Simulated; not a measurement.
# Levels of the V t₂g bands and the ratio U/W in cubic CaVO₃ at 3% expanded volume, from three hopping integrals

## Problem

In the cubic perovskite form of CaVO₃ (space group Pm-3m), vanadium sits on a simple cubic lattice and has one d electron to share among three t₂g orbitals: xy, yz and zx. This form is an idealisation, since the VO₆ octahedra of the ordinary crystal are tilted. Here its cell volume is 3% larger than that of the relaxed cubic cell in the Materials Project; the expansion is not counted from a measured volume. Expansion lengthens the V–O bonds and weakens the hopping, so it is one way to tune how strongly the electrons are correlated. The first measure of that strength is the ratio of the on-site repulsion $U$ to the bandwidth $W$.

The data are computed. They come from a non-magnetic LDA calculation with plane waves and PAW, whose t₂g bands were projected on Wannier-type orbitals, and from constrained RPA for $U$. The starting structure of one or more of the runs was taken from the Materials Project. Energies are counted from the Fermi level.

| quantity | symbol | value | unit | origin |
| --- | --- | --- | --- | --- |
| on-site level, from the Fermi level | $\varepsilon_0$ | 0.6408 | eV | computed [1] |
| hopping of an xy orbital to the next site along x or y (ddπ) | $t_1$ | −0.2470 | eV | computed [1] |
| hopping of an xy orbital to the next site along z (ddδ) | $t_z$ | −0.0225 | eV | computed [1] |
| hopping of an xy orbital along the diagonal of its own plane | $t_2$ | −0.08610 | eV | computed [1] |
| constrained-RPA U of the t₂g shell | $U$ | 3.14 | eV | computed [1] |

[1] Computed: unnamed code, constrained RPA on LDA, plane waves, PAW.

(a) Derive the band energy of an xy orbital with these three hoppings, and show why the three orbitals do not mix at Γ, X, M and R.

(b) Find the levels at these four points.

(c) Find the bandwidth and $U/W$.

(d) Compare the levels with those of the full calculation, and find which neglected hoppings cause the difference.

## Solution

### Bloch sums and the mirror planes

With one orbital of each kind per site, the Bloch sum of xy orbitals has the energy

$$\varepsilon(\mathbf k)=\varepsilon_0+\sum_{\mathbf R\neq 0}t(\mathbf R)\,e^{i\mathbf k\cdot\mathbf R}.$$

The approximation is to keep only three kinds of neighbour: four at distance $a$ in the plane of the orbital, two along its normal, and four along the diagonals of the plane. Adding the phases of opposite neighbours gives

$$\varepsilon_{xy}=\varepsilon_0+2t_1(\cos k_xa+\cos k_ya)+2t_z\cos k_za+4t_2\cos k_xa\cos k_ya.$$

The yz and zx bands follow by permuting the axes.

Hopping between different orbitals contributes terms such as $\sin k_xa\,\sin k_za$ between xy and yz. These vanish at Γ, X, M and R. The reason is symmetry: each mirror $x\to-x$, $y\to-y$, $z\to-z$ carries such a point into itself or an equivalent one, and any two of the orbitals differ in parity under at least one mirror. The result therefore holds for hoppings of any range.

The sign of $t_1$ reflects its path through an oxygen p orbital. It is of order $-t_{pd\pi}^2/\Delta$, where $\Delta$ is the energy of the d level above the p level, because the two vanadium orbitals turn lobes of opposite sign towards the p orbital between them.

### Levels at the four points

Every cosine is now $+1$ or $-1$. At Γ all are $+1$, and the three orbitals are degenerate:

$$E_\Gamma=\varepsilon_0+4t_1+2t_z+4t_2$$

$$=0.6408+4(-0.2470)+2(-0.0225)+4(-0.08610)=-0.7366\ \text{eV}.$$

At X $=(\pi,0,0)/a$ the yz orbital has its normal along $\mathbf k$, so only the $t_z$ term changes sign:

$$E_X^{yz}=\varepsilon_0+4t_1-2t_z+4t_2$$

$$=0.6408+4(-0.2470)-2(-0.0225)+4(-0.08610)=-0.6466\ \text{eV}.$$

This band rises by only 0.090 eV from Γ to X. An electron in a t₂g orbital moves almost entirely within the plane of that orbital.

For xy and zx at X, the two $t_1$ terms cancel and the diagonal term changes sign:

$$E_X^{xy}=\varepsilon_0+2t_z-4t_2$$

$$=0.6408+2(-0.0225)-4(-0.08610)=0.9402\ \text{eV}.$$

At M $=(\pi,\pi,0)/a$ the xy level is

$$E_M^{xy}=\varepsilon_0-4t_1+2t_z+4t_2$$

$$=0.6408-4(-0.2470)+2(-0.0225)+4(-0.08610)=1.239\ \text{eV}.$$

The yz and zx orbitals form a pair at M with energy $\varepsilon_0-2t_z-4t_2$. This is $-4t_z$ above the pair at X, at roughly 1.0 eV.

At R $=(\pi,\pi,\pi)/a$ the level is again threefold:

$$E_R=\varepsilon_0-4t_1-2t_z+4t_2$$

$$=0.6408-4(-0.2470)-2(-0.0225)+4(-0.08610)=1.329\ \text{eV}.$$

### Bandwidth and interaction ratio

The energy $\varepsilon_{xy}$ is linear in each cosine separately, so its extremes lie where the cosines are $\pm1$. Of these points, Γ is the lowest and R the highest. Taking the width between them,

$$W=E_R-E_\Gamma=-8t_1-4t_z=1.329-(-0.7366)=2.066\ \text{eV}.$$

The diagonal hopping $t_2$ shifts both ends equally and drops out. The ratio is

$$\frac{U}{W}=\frac{3.14}{2.066}=1.52.$$

### The missing width

The reference levels are the Kohn–Sham energies of the same calculation, solved directly.

| quantity | estimate | reference | unit | estimate less reference |
| --- | --- | --- | --- | --- |
| Γ, against the Kohn-Sham level solved directly | −0.7366 | −0.8719 (a) | eV | +0.135 |
| X, single level | −0.6466 | −0.7523 (a) | eV | +0.106 |
| X, twofold level | 0.9402 | 1.014 (a) | eV | −0.074 |
| M, single level | 1.239 | 1.302 (a) | eV | −0.063 |
| R | 1.329 | 1.495 (a) | eV | −0.166 |
| width R − Γ | 2.066 | 2.367 (a) | eV | −0.301 (−12.7 %) |

(a) Full calculation, as in [1].

The model puts the bottom of the band too high and the top too low, and loses 0.301 eV of width. Since the hoppings were projected from these same bands, the difference measures what the truncated sum omits. It does not test LDA against the real crystal. The next table gives the four largest of the omitted hoppings between orbitals of the same kind. It is not complete, although its caption reads that way: the run's list also holds weaker hoppings of this kind.

hoppings of an xy orbital to its own kind that the model leaves out, as far as the run's list of twelve distinct elements holds them (steps in lattice constants: two in the plane, one along z) (computed: unnamed code, constrained RPA on LDA, plane waves, PAW):

| step | t (eV) |
| --- | --- |
| (2, 1, 0) | −0.0122 |
| (2, 0, 0) | 0.0101 |
| (2, 2, 0) | −0.00880 |
| (1, 1, 1) | −0.00540 |

The (2, 0, 0) and (2, 2, 0) hoppings have the same phase at Γ and R, so they do not affect the width. The (2, 1, 0) and (1, 1, 1) hoppings each reach eight neighbours, and their phases change sign between the two points. They add

$$\Delta W=-16\,t(2,1,0)-16\,t(1,1,1),$$

or about 0.20 eV and 0.09 eV. Together these account for nearly all the missing width. The (2, 1, 0) hopping is only about a twentieth of $t_1$, but it enters the width with twice the coefficient.

At Γ the four tabulated hoppings add up to the whole difference, but only because weaker hoppings outside the table nearly cancel there. For the single level at X the four give a lowering of about 0.05 eV, half of what is needed. The weaker hoppings supply the rest. The main one, about +0.005 eV, runs along the diagonals that lead out of the plane of the orbital: it raises the level at Γ and lowers this one at X.

### What limits the ratio

The error of the truncation has a known sign. Because $U/W$ varies as $1/W$, the narrow model band makes the ratio about 15% too large, and the full width brings it down to roughly 1.3.

The ratio also rests on $U$, whose value belongs to this choice of orbitals and energy window, and to the screening removed in constrained RPA. The ratio is proportional to $U$, so a 10% change in $U$ changes it by 10%. The same relative change in $t_1$ acts almost as strongly, in the opposite direction for a larger magnitude, because $-8t_1$ supplies nearly all of $W$.

The hoppings, and with them the ratio, belong to one cell volume, which was set from a computed relaxed cell. How far it lies from the measured volume of CaVO₃ is not determined here. The ratio should therefore not be read as that of the real crystal expanded by 3%.

In this cell repulsion and bandwidth are thus comparable, with $U$ the larger, and correlation cannot be treated as a small correction. This does not make the expanded cubic crystal a Mott insulator. One electron in three degenerate orbitals has several channels for hopping, and Hund coupling lowers the cost of placing two electrons with parallel spins on one site. Both favour the metal, and ordinary CaVO₃ is indeed a correlated metal.

Measured cost: 2.4 min on 4 threads of Arm Neoverse V1, shared host (SCF and constrained RPA, LDA, CaVO3, 5 atoms, k-mesh 6×6×6, cutoff 420 eV, screening k-mesh 6×6×6).
